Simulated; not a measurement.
# NdSbTe: parallel and opposed starts, part 2 of 2

Aim: find out whether NdSbTe carries moments, and which collinear order costs least.

Plane-wave spin-polarised DFT; first run at PBE with U = 6 eV on Nd f; each input names its own settings.

So far, largest site moment (μB): step 2 (run 1 (ferro ++)) 3.03; step 4 (run 3 (antiferro q=(1/2,1/2,0) +−+−)) 3.04; step 5 (run 4 (antiferro q=(0,1/2,0) +−+−)) 3.04; step 6 (order 5, typed as antiferro q=(0,0,1/2) +−−+) 3.03; step 7 (order 6, typed as antiferro q=(0,0,1/2) +−+−) 3.04.

In doubt: a part-filled 4f shell, where there is one, can sit in one of many states (steps 8, 9, 10), so energies may not be the lowest and differences between runs may mislead; couplings from runs with rigid moments are approximate, which bears on exchange couplings and what follows from them; derivatives with an open 4f shell can jump between states (in some of the runs), which bears on exchange couplings and what follows from them.

## Step 8: Run 7 (antiferro +−)

The same order again, its shells started from the orbital state of the lowest run.

input.yaml

```yaml
crystal:
  lattice:
    - [4.34256079, 0.0, 0.0]
    - [0.0, 4.34256079, 0.0]
    - [0.0, 0.0, 9.59876622]
  atoms:
    - { symbol: Nd, position: [0.0, 0.5, 0.72527875], spin: 3.0 }
    - { symbol: Nd, position: [0.5, 0.0, 0.27472125], spin: -3.0 }
    - { symbol: Sb, position: [0.0, 0.0, 0.0] }
    - { symbol: Sb, position: [0.5, 0.5, 0.0] }
    - { symbol: Te, position: [0.0, 0.5, 0.37531027] }
    - { symbol: Te, position: [0.5, 0.0, 0.62468973] }
magnetization:
  spin_polarized: true
kpoints:
  mp_grid: { grid: [6, 6, 4] }
hamiltonian:
  xc: pbe
  hubbard:
    occupation_matrices:
      a0_more:
        matrix:
          - [0.2272, 0.0, 0.0001, 0.0, -0.4062, 0.0001, 0.0]
          - [0.0, 0.5752, -0.3889, 0.0001, -0.0002, -0.2691, 0.1016]
          - [0.0001, -0.3889, 0.5751, 0.0, -0.0001, -0.1013, 0.2693]
          - [0.0, 0.0001, 0.0, 0.0092, 0.0, 0.0, -0.0001]
          - [-0.4062, -0.0002, -0.0001, 0.0, 0.7785, -0.0001, 0.0]
          - [0.0001, -0.2691, -0.1013, 0.0, -0.0001, 0.4331, -0.3898]
          - [0.0, 0.1016, 0.2693, -0.0001, 0.0, -0.3898, 0.4337]
      a0_less:
        matrix:
          - [0.0074, 0.0, 0.0, 0.0, 0.0004, 0.0, 0.0]
          - [0.0, 0.0066, 0.0005, 0.0, -0.0001, 0.0032, -0.0001]
          - [0.0, 0.0005, 0.0067, 0.0, 0.0, 0.0001, -0.0033]
          - [0.0, 0.0, 0.0, 0.0058, 0.0, 0.0, 0.0]
          - [0.0004, -0.0001, 0.0, 0.0, 0.0056, 0.0, 0.0]
          - [0.0, 0.0032, 0.0001, 0.0, 0.0, 0.0067, 0.0003]
          - [0.0, -0.0001, -0.0033, 0.0, 0.0, 0.0003, 0.0069]
      a1_more:
        matrix:
          - [0.2272, 0.0, 0.0001, 0.0, 0.4062, -0.0001, 0.0]
          - [0.0, 0.5752, 0.3889, -0.0001, -0.0002, -0.2691, -0.1016]
          - [0.0001, 0.3889, 0.5751, 0.0, 0.0001, 0.1013, 0.2693]
          - [0.0, -0.0001, 0.0, 0.0092, 0.0, 0.0, -0.0001]
          - [0.4062, -0.0002, 0.0001, 0.0, 0.7785, -0.0001, 0.0]
          - [-0.0001, -0.2691, 0.1013, 0.0, -0.0001, 0.4331, 0.3898]
          - [0.0, -0.1016, 0.2693, -0.0001, 0.0, 0.3898, 0.4337]
      a1_less:
        matrix:
          - [0.0074, 0.0, 0.0, 0.0, -0.0004, 0.0, 0.0]
          - [0.0, 0.0066, -0.0005, 0.0, -0.0001, 0.0032, 0.0001]
          - [0.0, -0.0005, 0.0067, 0.0, 0.0, -0.0001, -0.0033]
          - [0.0, 0.0, 0.0, 0.0058, 0.0, 0.0, 0.0]
          - [-0.0004, -0.0001, 0.0, 0.0, 0.0056, 0.0, 0.0]
          - [0.0, 0.0032, -0.0001, 0.0, 0.0, 0.0067, -0.0003]
          - [0.0, 0.0001, -0.0033, 0.0, 0.0, -0.0003, 0.0069]
    sites:
      - { site: 0, l: f, u_eff: 6.0, starting_ns: [{ spin: up, occupation_matrix: a0_more }, { spin: down, occupation_matrix: a0_less }] }
      - { site: 1, l: f, u_eff: 6.0, starting_ns: [{ spin: up, occupation_matrix: a1_less }, { spin: down, occupation_matrix: a1_more }] }
scf:
  occupations: { method: fermi_dirac, width: 0.05 }
  lower_state_search: "off"
checkpoint:
  write: ground.run
  compress: false
  write_wavefunctions: false
  write_every: 100000
```

Launch:

```console
$ dft run input.yaml --threads 4 --pin off --max-ram 8192MiB --backend cpu --events-out ev --progress --plain --runs-dir out
```

It took 1.7 min on 4 threads of Arm Neoverse V2, shared host; peak memory 1.7 GiB; 6.9 min of CPU time.

The run ends antiferromagnetic, with moments up to 3.04 μB, 0.897 meV an atom below the first run in free energy.

It ends on the same state as the earlier run of this order.

## Step 9: Start 8: antiferro q=(1/2,1/2,0) +−+−

The same order again, its shells started from the orbital state of the lowest run.

Edit input.yaml of step 8 so:

```diff
@@ -2,12 +2,18 @@
   lattice:
-    - [4.34256079, 0.0, 0.0]
-    - [0.0, 4.34256079, 0.0]
+    - [8.68512158, 0.0, 0.0]
+    - [4.34256079, 4.34256079, 0.0]
     - [0.0, 0.0, 9.59876622]
   atoms:
-    - { symbol: Nd, position: [0.0, 0.5, 0.72527875], spin: 3.0 }
-    - { symbol: Nd, position: [0.5, 0.0, 0.27472125], spin: -3.0 }
+    - { symbol: Nd, position: [0.75, 0.5, 0.72527875], spin: 3.0 }
+    - { symbol: Nd, position: [0.25, 0.5, 0.72527875], spin: -3.0 }
+    - { symbol: Nd, position: [0.25, 0.0, 0.27472125], spin: 3.0 }
+    - { symbol: Nd, position: [0.75, 0.0, 0.27472125], spin: -3.0 }
     - { symbol: Sb, position: [0.0, 0.0, 0.0] }
+    - { symbol: Sb, position: [0.5, 0.0, 0.0] }
+    - { symbol: Sb, position: [0.0, 0.5, 0.0] }
     - { symbol: Sb, position: [0.5, 0.5, 0.0] }
-    - { symbol: Te, position: [0.0, 0.5, 0.37531027] }
-    - { symbol: Te, position: [0.5, 0.0, 0.62468973] }
+    - { symbol: Te, position: [0.75, 0.5, 0.37531027] }
+    - { symbol: Te, position: [0.25, 0.5, 0.37531027] }
+    - { symbol: Te, position: [0.25, 0.0, 0.62468973] }
+    - { symbol: Te, position: [0.75, 0.0, 0.62468973] }
 magnetization:
@@ -15,3 +21,3 @@
 kpoints:
-  mp_grid: { grid: [6, 6, 4] }
+  mp_grid: { grid: [3, 6, 4] }
 hamiltonian:
@@ -58,3 +64,5 @@
       - { site: 0, l: f, u_eff: 6.0, starting_ns: [{ spin: up, occupation_matrix: a0_more }, { spin: down, occupation_matrix: a0_less }] }
-      - { site: 1, l: f, u_eff: 6.0, starting_ns: [{ spin: up, occupation_matrix: a1_less }, { spin: down, occupation_matrix: a1_more }] }
+      - { site: 1, l: f, u_eff: 6.0, starting_ns: [{ spin: up, occupation_matrix: a0_less }, { spin: down, occupation_matrix: a0_more }] }
+      - { site: 2, l: f, u_eff: 6.0, starting_ns: [{ spin: up, occupation_matrix: a1_more }, { spin: down, occupation_matrix: a1_less }] }
+      - { site: 3, l: f, u_eff: 6.0, starting_ns: [{ spin: up, occupation_matrix: a1_less }, { spin: down, occupation_matrix: a1_more }] }
 scf:
```

It took 2.3 min on 4 threads; peak memory 2.9 GiB.

The run ends antiferromagnetic, with moments up to 3.04 μB, 0.666 meV an atom below the first run in free energy.

It ends on the same state as the earlier run of this order.

## Step 10: Run 9 (ferro ++)

An open shell under U can end in several orbital states, so this order is run again from the occupation matrices of the lowest run so far.

Edit input.yaml of step 9 so:

```diff
@@ -2,18 +2,12 @@
   lattice:
-    - [8.68512158, 0.0, 0.0]
-    - [4.34256079, 4.34256079, 0.0]
+    - [4.34256079, 0.0, 0.0]
+    - [0.0, 4.34256079, 0.0]
     - [0.0, 0.0, 9.59876622]
   atoms:
-    - { symbol: Nd, position: [0.75, 0.5, 0.72527875], spin: 3.0 }
-    - { symbol: Nd, position: [0.25, 0.5, 0.72527875], spin: -3.0 }
-    - { symbol: Nd, position: [0.25, 0.0, 0.27472125], spin: 3.0 }
-    - { symbol: Nd, position: [0.75, 0.0, 0.27472125], spin: -3.0 }
+    - { symbol: Nd, position: [0.0, 0.5, 0.72527875], spin: 3.0 }
+    - { symbol: Nd, position: [0.5, 0.0, 0.27472125], spin: 3.0 }
     - { symbol: Sb, position: [0.0, 0.0, 0.0] }
-    - { symbol: Sb, position: [0.5, 0.0, 0.0] }
-    - { symbol: Sb, position: [0.0, 0.5, 0.0] }
     - { symbol: Sb, position: [0.5, 0.5, 0.0] }
-    - { symbol: Te, position: [0.75, 0.5, 0.37531027] }
-    - { symbol: Te, position: [0.25, 0.5, 0.37531027] }
-    - { symbol: Te, position: [0.25, 0.0, 0.62468973] }
-    - { symbol: Te, position: [0.75, 0.0, 0.62468973] }
+    - { symbol: Te, position: [0.0, 0.5, 0.37531027] }
+    - { symbol: Te, position: [0.5, 0.0, 0.62468973] }
 magnetization:
@@ -21,3 +15,3 @@
 kpoints:
-  mp_grid: { grid: [3, 6, 4] }
+  mp_grid: { grid: [6, 6, 4] }
 hamiltonian:
@@ -64,5 +58,3 @@
       - { site: 0, l: f, u_eff: 6.0, starting_ns: [{ spin: up, occupation_matrix: a0_more }, { spin: down, occupation_matrix: a0_less }] }
-      - { site: 1, l: f, u_eff: 6.0, starting_ns: [{ spin: up, occupation_matrix: a0_less }, { spin: down, occupation_matrix: a0_more }] }
-      - { site: 2, l: f, u_eff: 6.0, starting_ns: [{ spin: up, occupation_matrix: a1_more }, { spin: down, occupation_matrix: a1_less }] }
-      - { site: 3, l: f, u_eff: 6.0, starting_ns: [{ spin: up, occupation_matrix: a1_less }, { spin: down, occupation_matrix: a1_more }] }
+      - { site: 1, l: f, u_eff: 6.0, starting_ns: [{ spin: up, occupation_matrix: a1_more }, { spin: down, occupation_matrix: a1_less }] }
 scf:
```

Wall time 76 s (4 threads); peak memory 1.3 GiB.

The run ends ferromagnetic, with moments up to 3.03 μB.

It ends on the same state as the earlier run of this order.

## Step 11: Energies of the orders

Lowest of the starts tried; no proof of the ground state. Ranking, by row:

| typed order | final state | order kept | energy over the lowest (meV an atom) | energy (meV a magnetic atom) | largest moment (μB) | net moment (μB a cell) | atoms |
| --- | --- | --- | --- | --- | --- | --- | --- |
| antiferro q=(0,1/2,0) +-+- | antiferromagnetic | yes | 0 | 0 | 3.045 | 0 | 12 |
| antiferro +- | antiferromagnetic | yes | 0.036 | 0.107 | 3.044 | 0 | 6 |
| antiferro q=(0,0,1/2) +-+- | antiferromagnetic | yes | 0.047 | 0.141 | 3.042 | 0 | 12 |
| antiferro q=(1/2,1/2,0) +-+- | antiferromagnetic | yes | 0.267 | 0.801 | 3.039 | 0 | 12 |
| antiferro q=(0,0,1/2) +--+ | antiferromagnetic | yes | 0.788 | 2.364 | 3.029 | 0 | 12 |
| ferro ++ | ferromagnetic | yes | 0.933 | 2.798 | 3.025 | 6.014 | 6 |

## Step 12: Do the couplings give these energies?

Couplings from a run on the lowest state (rigid moments), the nearest shells, then any above a tenth of the largest J:

```csv
pair,distance (Å),mean J (meV),range within the shell (meV)
Nd–Nd,4.34,-0.106,0.035
Nd–Nd,5.30,-0.0209,0
Nd–Nd,6.10,-0.198,0.012
Nd–Nd,6.14,-0.140,0.12
Nd–Nd,8.11,-0.00702,0
Nd–Nd,8.66,-0.0410,0
Nd–Nd,8.69,3.4e-4,0
Nd–Nd,9.60,-5.1e-4,0
Nd–Nd,10.18,-0.0210,0
```

With E = −Σ J e·e over ordered pairs, summed pair by pair out to 11.40 Å, the orders cost (meV a magnetic atom):

```csv
typed order,self-consistent,from the couplings
"antiferro q=(0,1/2,0) +-+-",0.0,0.0
antiferro +-,0.1,0.4
"antiferro q=(0,0,1/2) +-+-",0.1,0.7
"antiferro q=(1/2,1/2,0) +-+-",0.8,0.7
"antiferro q=(0,0,1/2) +--+",2.4,2.6
ferro ++,2.8,3.1
```

## Step 13: Outcome

```json
{
  "lowest state found": "antiferromagnetic (typed antiferro q=(0,1/2,0) +−+−)",
  "largest site moment in that state": "3.04 μB",
  "net moment a cell in that state": "0 μB",
  "next state": "antiferromagnetic, 0.107 meV a magnetic atom higher"
}
```

In words: Of the runs that finished, the antiferromagnetic state from the start «antiferro q=(0,1/2,0) +−+−» lies lowest, with moments up to 3.04 μB, 0.11 meV a magnetic atom below the next, another antiferromagnetic state. The two lowest states lie so close that the mesh, the functional or spin–orbit coupling could swap them. The moments on Nd change by no more than 1 % between the orders, so they keep their size. The couplings rank the orders as the self-consistent runs do; the largest miss is 0.548 meV, on an order at 0.141 meV.

Caveats: Only free energies at a smearing of 0.05 eV are compared; with states at the Fermi level the differences shift at zero width. Only 6 distinct end states were reached, which is no proof of the ground state: further patterns and wavevectors are not in the ranking. Computed site moments are spin alone, inside a sphere; measured ones hold the orbital part as well. The cell is a computed entry of a database, at its computed volume; whether it is the phase that this substance takes at low temperature was not checked, so the results belong to this structure alone. The program's own search for lower states was off in the run that this rests on. Open f shells have many stationary orbital fillings and no spin–orbit coupling acts here, so the state need not be the lowest and spin-only moments miss the orbital part.

Computed beside measured:

```
        quantity  measured  PBE with U = 6 eV on Nd f
moment (Nd) (μB)       1.7             3.04 (+79.1 %)
```

Measured values from arxiv:2307.00838 (2023).

Verdict: The moment is off by +79.1 %. No cell relaxation is part of this session.

[Logs and program files are shortened in this print: banners, set-up blocks, solver, clock and traceback lines can be left out without a mark of their own.]

[Logs are printed without paths, hosts, clocks, repeated set-up lines and the standing remarks that a program may print on its own settings, such as how far it seeks lower states.]

[Hosts, paths, dates, database ids (printed as entryN), source tags and the programs' standing remarks are cut or masked in the printed files.]

[Where a cell is said to come from a database of computed structures, the database is the Materials Project.]
